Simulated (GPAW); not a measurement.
## Cost against accuracy in the optics of Pb2SO (model structure)

Settings are changed, step by step, from a base run on Pb2SO (model structure). The cell was made here by substitution or stacking, whether or not such a phase is known. It was built so: 1 of the 2 S atoms of the cell replaced by O in the Cmcm structure of PbS. The cell given below was relaxed beforehand with the unnamed code.

Method: DFT, LDA, plane-wave PAW (GPAW data sets), scalar-relativistic, RPA, optical limit, in GPAW 26.7.0.

Most raw output is cut from this account.

### 1. Starting point

Symmetry: Amm2, No. 38, orthorhombic system. Conventional cell: a = 3.966 Å, b = 3.861 Å, c = 10.977 Å, α = 90.00°, β = 90.00°, γ = 90.00°. Nearest to Pb lie 1 O at 2.20 Å and 4 S at 2.77 Å. Pb has 1 S at 2.67 Å nearest. Nearest to S lie 5 Pb at 2.67 to 2.77 Å. Nearest to O lie 1 Pb at 2.20 Å. 1 of the 2 S atoms of the cell replaced by O in the Cmcm structure of PbS. Farther neighbours and most contacts between anions are not listed.

### 2. Ground state

First the ground state: is it a metal or has it a gap?

This step: DFT, LDA, plane-wave PAW (GPAW data sets), scalar-relativistic, ground state (GPAW 26.7.0).

gs.py reads:

```python
from ase import Atoms
from ase.dft.bandgap import bandgap
from gpaw import GPAW, PW, FermiDirac

atoms = Atoms(['Pb', 'Pb', 'S', 'O'],
              cell=[[1.93063272, -5.48843337, 0.00000000],
                    [1.93063272, 5.48843337, 0.00000000],
                    [0.00000000, 0.00000000, 3.96581249]],
              scaled_positions=[[0.14113275, 0.85886725, 0.25000000],
                                [0.88032124, 0.11967876, 0.75000000],
                                [0.63699059, 0.36300941, 0.75000000],
                                [0.34155542, 0.65844458, 0.25000000]],
              pbc=[True, True, True])
atoms.calc = GPAW(mode=PW(450), xc='LDA', kpts={'size': (6, 6, 6), 'gamma': True},
                  occupations=FermiDirac(0.05), maxiter=150, txt='gs.txt')
print('energy (eV)', atoms.get_potential_energy())
print('Fermi level (eV)', atoms.calc.get_fermi_level())
print('valence electrons', atoms.calc.get_number_of_electrons())
print('gap (eV)', bandgap(atoms.calc, output=None)[0])
print('direct gap (eV)', bandgap(atoms.calc, direct=True, output=None)[0])
atoms.calc.write('gs.gpw')
```

Started as:

```console
$ OMP_NUM_THREADS=1 python gs.py
```

Run time: 75 s. Hardware: 1 thread of Arm Neoverse V1, shared host; peak memory 0.23 GiB.

This step gave:

| Property | Result |
| --- | --- |
| energy | -21.06 eV |
| Fermi energy | 6.952 eV |
| electrons | 40 |

There are states at the Fermi level within the smearing, so the occupations stay smeared and the carriers get a Drude term.

### 3. Bands for the response

At the fixed density, many empty bands are solved on the mesh of the response, since the spectrum sums over them.

This step: DFT, LDA, plane-wave PAW (GPAW data sets), scalar-relativistic, bands at fixed density (GPAW 26.7.0).

nscf.py reads:

```python
from ase.dft.bandgap import bandgap
from gpaw import GPAW, FermiDirac

calc = GPAW('gs.gpw').fixed_density(kpts={'size': (10, 10, 8), 'gamma': True}, nbands=42, convergence={'bands': 36},
                                    occupations=FermiDirac(0.05), txt='nscf.txt')
print('gap (eV)', bandgap(calc, output=None)[0])
print('direct gap (eV)', bandgap(calc, direct=True, output=None)[0])
calc.write('full.gpw', mode='all')
```

Started as:

```console
$ OMP_NUM_THREADS=1 python nscf.py
```

It took 11 min on 1 thread; peak memory 0.57 GiB.

### 4. Dielectric function, RPA

Local fields let the induced charge screen the field inside the cell, which as a rule lowers ε, most along directions where the density is uneven.

This step: DFT, LDA, plane-wave PAW (GPAW data sets), scalar-relativistic, RPA, optical limit (GPAW 26.7.0).

df.py reads:

```python
from gpaw.response.df import DielectricFunction

df = DielectricFunction('full.gpw', frequencies={'type': 'nonlinear', 'domega0': 0.03, 'omega2': 8},
                        ecut=50,
                        eta=0.2,
                        nbands=36,
                        rate=0.1,
                        txt='df.txt')
for direction in ['x', 'y', 'z']:
    df.get_dielectric_function(xc='RPA', direction=direction, filename=f'df_{direction}.csv')
```

Started as:

```console
$ OMP_NUM_THREADS=1 python df.py
```

It took 71 s on 1 thread; peak memory 0.38 GiB.

Sum at mesh points, not converged in k. Table of Im ε by photon energy; read off at these points:

```
photon energy (eV)  E ∥ x  E ∥ y  E ∥ z
              0.50   6.18   2.98   2.96
              1.00   8.68   4.51   11.6
              1.35   11.9   4.38   10.2
              1.50   11.5   4.70   9.79
              2.00   9.36   5.71   11.7
              2.50   17.0   9.21   21.1
              2.66   18.2   11.3   25.7
              2.70   18.1   11.9   26.2
              2.94   16.7   14.8   21.1
              3.00   16.4   14.6   19.4
              3.50   14.0   11.4   12.0
              4.00   12.3   11.7   11.4
              4.50   9.05   9.89   7.18
              5.00   7.58   8.56   7.36
              5.50   6.32   7.12   6.22
              6.00   5.23   5.22   5.02
              6.50   3.82   3.83   3.70
              7.00   2.81   3.43   2.99
              7.50   2.51   3.14   2.82
              8.00   2.50   3.04   2.55
              8.50   2.11   2.53   2.30
              9.00   2.19   2.12   1.98
              9.50   1.92   2.16   1.87
             10.00   2.02   2.24   1.79
             10.50   2.11   2.52   1.94
             11.00   1.65   2.26   1.59
             11.50   1.49   1.81   1.54
             12.00   1.29   1.60   1.26
             12.50   1.26   1.44   1.09
```

The most distinct maxima of the Im ε (E ∥ x) lie at 1.35 and 2.66 eV, the highest at 2.66 eV.

### 5. Carrier damping, 0.4 eV

The Drude term's damping is changed.

Changes to df.py since step 4:

```diff
@@ -6,5 +6,5 @@
                         nbands=36,
-                        rate=0.1,
+                        rate=0.4,
                         txt='df.txt')
-for direction in ['x', 'y', 'z']:
+for direction in ['x']:
     df.get_dielectric_function(xc='RPA', direction=direction, filename=f'df_{direction}.csv')
```

Started as:

```console
$ OMP_NUM_THREADS=1 python df.py
```

Run time: 72 s. Hardware: 1 thread; peak memory 0.38 GiB.

The runs together. The Im ε by photon energy; read off at these points:

```
photon energy (eV)  base run  carrier damping, 0.4 eV
              0.50      6.18                        -
              1.00      8.68                        -
              1.35      11.9                     12.0
              1.50      11.5                     11.6
              2.00      9.36                     9.42
              2.50      17.0                     17.1
              2.66      18.2                     18.2
              3.00      16.4                     16.4
              3.50      14.0                     14.0
              4.00      12.3                     12.3
              4.50      9.05                     9.05
              5.00      7.58                     7.58
              5.50      6.32                     6.33
              6.00      5.23                     5.23
              6.50      3.82                     3.82
              7.00      2.81                     2.81
              7.50      2.51                     2.52
              8.00      2.50                     2.50
              8.50      2.11                     2.11
              9.00      2.19                     2.19
              9.50      1.92                     1.93
             10.00      2.02                     2.02
             10.50      2.11                     2.11
             11.00      1.65                     1.65
             11.50      1.49                     1.49
             12.00      1.29                     1.29
             12.50      1.26                     1.26
```

The most distinct maxima of the Im ε (base run) lie at 1.35 and 2.66 eV, the highest at 2.66 eV.

### 6. A changed input

In this try the input is made faulty on purpose, to show what that does.

Changes to df.py since step 5:

```diff
@@ -6,3 +6,4 @@
                         nbands=36,
-                        rate=0.4,
+                        rate=0.1,
+                        intraband=False,
                         txt='df.txt')
```

Started as:

```console
$ OMP_NUM_THREADS=1 python df.py
```

Run time: 70 s. Hardware: 1 thread; peak memory 0.38 GiB.

The run finished. A setting was moved off its sound value on purpose, so it serves as a test and not as the result.

The fault put into the input: the carriers' term left out of a metal.

The cure is to go back to the base run's input.

The runs together. Im ε against photon energy; read off at these points:

```
photon energy (eV)  sound run  this run
             0.500       6.18      4.90
             0.750       7.73      7.34
             1.000       8.68      8.51
             1.250       11.4      11.3
             1.348       11.9      11.8
             1.500       11.5      11.5
             1.750       10.3      10.3
             2.000       9.36      9.34
             2.250       12.0      12.0
             2.500       17.0      17.0
             2.663       18.2      18.2
             2.750       17.8      17.8
             3.000       16.4      16.4
             3.250       13.8      13.8
             3.500       14.0      14.0
             3.750       13.6      13.6
             4.000       12.3      12.3
             4.250       10.6      10.6
             4.500       9.05      9.04
             4.750       8.13      8.13
             5.000       7.58      7.58
             5.250       7.14      7.14
             5.500       6.32      6.32
             5.750       5.65      5.65
             6.000       5.23      5.23
             6.250       4.60      4.60
             6.500       3.82      3.82
             6.750       3.30      3.30
             7.000       2.81      2.81
             7.250       2.65      2.64
             7.500       2.51      2.51
             7.750       2.33      2.33
             8.000       2.50      2.50
             8.250       2.37      2.37
             8.500       2.11      2.11
             8.750       2.15      2.15
             9.000       2.19      2.19
             9.250       2.10      2.10
             9.500       1.92      1.92
             9.750       1.90      1.90
            10.000       2.02      2.02
            10.250       2.15      2.15
            10.500       2.11      2.11
            10.750       1.77      1.77
            11.000       1.65      1.65
            11.250       1.65      1.65
            11.500       1.49      1.49
            11.750       1.39      1.39
            12.000       1.29      1.29
            12.250       1.28      1.28
            12.500       1.26      1.26
            12.750       1.24      1.24
```

### 7. Broadening, 0.5 eV

Only the lines' width or shape changes, not the transitions.

Changes to df.py since step 6:

```diff
@@ -4,6 +4,5 @@
                         ecut=50,
-                        eta=0.2,
+                        eta=0.5,
                         nbands=36,
                         rate=0.1,
-                        intraband=False,
                         txt='df.txt')
```

Started as:

```console
$ OMP_NUM_THREADS=1 python df.py
```

Wall time 72 s (1 thread); peak memory 0.38 GiB.

The runs together. Im ε against photon energy; read off at these points:

```
photon energy (eV)  base run  broadening, 0.5 eV
             0.500      6.18                5.15
             0.750      7.73                6.14
             1.000      8.68                7.45
             1.250      11.4                8.69
             1.348      11.9                9.05
             1.500      11.5                9.40
             1.750      10.3                9.67
             2.000      9.36                10.2
             2.250      12.0                11.5
             2.500      17.0                13.1
             2.663      18.2                13.8
             2.750      17.8                13.9
             3.000      16.4                13.6
             3.250      13.8                12.9
             3.500      14.0                12.4
             3.750      13.6                11.8
             4.000      12.3                10.9
             4.250      10.6                9.91
             4.500      9.05                8.90
             4.750      8.13                8.06
             5.000      7.58                7.41
             5.250      7.14                6.82
             5.500      6.32                6.22
             5.750      5.65                5.64
             6.000      5.23                5.12
             6.250      4.60                4.58
             6.500      3.82                4.05
             6.750      3.30                3.58
             7.000      2.81                3.21
             7.250      2.65                2.94
             7.500      2.51                2.76
             7.750      2.33                2.62
             8.000      2.50                2.53
             8.250      2.37                2.43
             8.500      2.11                2.32
             8.750      2.15                2.25
             9.000      2.19                2.20
             9.250      2.10                2.13
             9.500      1.92                2.05
             9.750      1.90                2.02
            10.000      2.02                2.02
            10.250      2.15                2.01
            10.500      2.11                1.94
            10.750      1.77                1.82
            11.000      1.65                1.71
            11.250      1.65                1.63
            11.500      1.49                1.53
            11.750      1.39                1.45
            12.000      1.29                1.38
            12.250      1.28                1.33
            12.500      1.26                1.29
            12.750      1.24                1.26
```

The most distinct maxima of the Im ε (base run) lie at 1.35 and 2.66 eV, the highest at 2.66 eV.

### 8. Coarser mesh, 4×4×4

The spectrum is a sum over the zone, so the mesh is the first thing to converge.

This step: DFT, LDA, plane-wave PAW (GPAW data sets), scalar-relativistic, bands at fixed density (GPAW 26.7.0).

Changes to nscf.py since step 3:

```diff
@@ -3,3 +3,3 @@
 
-calc = GPAW('gs.gpw').fixed_density(kpts={'size': (10, 10, 8), 'gamma': True}, nbands=42, convergence={'bands': 36},
+calc = GPAW('gs.gpw').fixed_density(kpts={'size': (4, 4, 4), 'gamma': True}, nbands=42, convergence={'bands': 36},
                                     occupations=FermiDirac(0.05), txt='nscf.txt')
```

Started as:

```console
$ OMP_NUM_THREADS=1 python nscf.py
```

The job ended after 68 s (1 thread; peak memory 0.21 GiB).

### 9. Dielectric function on the coarser mesh, 4×4×4

A change of the response mesh tests the sum over the zone.

This step: DFT, LDA, plane-wave PAW (GPAW data sets), scalar-relativistic, RPA, optical limit (GPAW 26.7.0).

Changes to df.py since step 7:

```diff
@@ -4,3 +4,3 @@
                         ecut=50,
-                        eta=0.5,
+                        eta=0.2,
                         nbands=36,
```

Started as:

```console
$ OMP_NUM_THREADS=1 python df.py
```

Wall time 9.8 s (1 thread); peak memory 0.34 GiB.

The sum runs over mesh points 0.43 Å⁻¹ apart with no interpolation, so peaks are partly noise of the mesh, and the Drude plasma energy, a sum over the Fermi surface, isn't converged.

The runs together. Table of Im ε by photon energy; read off at these points:

```
photon energy (eV)  base run  dielectric function on the coarser mesh, 4×4×4
              0.50      6.18                                           0.440
              1.00      8.68                                            2.00
              1.35      11.9                                            6.89
              1.50      11.5                                            5.68
              2.00      9.36                                            4.77
              2.50      17.0                                            7.05
              2.66      18.2                                            6.63
              3.00      16.4                                            10.7
              3.38      13.5                                            23.1
              3.50      14.0                                            21.6
              4.00      12.3                                            13.5
              4.50      9.05                                            6.82
              5.00      7.58                                            6.64
              5.50      6.32                                            5.97
              6.00      5.23                                            5.09
              6.50      3.82                                            4.07
              7.00      2.81                                            2.66
              7.50      2.51                                            2.82
              8.00      2.50                                            2.63
              8.50      2.11                                            1.98
              9.00      2.19                                            1.73
              9.50      1.92                                            2.02
             10.00      2.02                                            2.09
             10.50      2.11                                            2.23
             11.00      1.65                                            1.80
             11.50      1.49                                            1.43
             12.00      1.29                                            1.13
             12.50      1.26                                            1.07
```

### 10. What came out

What this shows: The carriers' damping of 0.1 eV is typed, not computed; it shapes the response at the lowest energies. Spin-orbit coupling is left out although heavy atoms are present. The curves end at 13 eV, about where the summed bands run out. In this version of GPAW the matrix elements of the optical limit are incomplete, which can lower ε − 1 by up to a tenth where first-row anions or d states rule, and shift it by more in d metals. GPAW's carrier term has the form −ωp²/(ω + i·rate)², which damps like twice the rate and fails at low energy, so the curves leave the lowest energies out. In the base run the sum runs over mesh points 0.20 Å⁻¹ apart with no interpolation, so peaks are partly noise of the mesh, and the Drude plasma energy, a sum over the Fermi surface, isn't converged.

[Machine, clock and banner lines and Python warnings are left out of the logs.]

[Logs are printed without paths, hosts, clocks, repeated set-up lines and the standing remarks that a program may print on its own settings, such as how far it seeks lower states.]

[Hosts, paths, dates, database ids (printed as entryN), source tags and the programs' standing remarks are cut or masked in the printed files.]
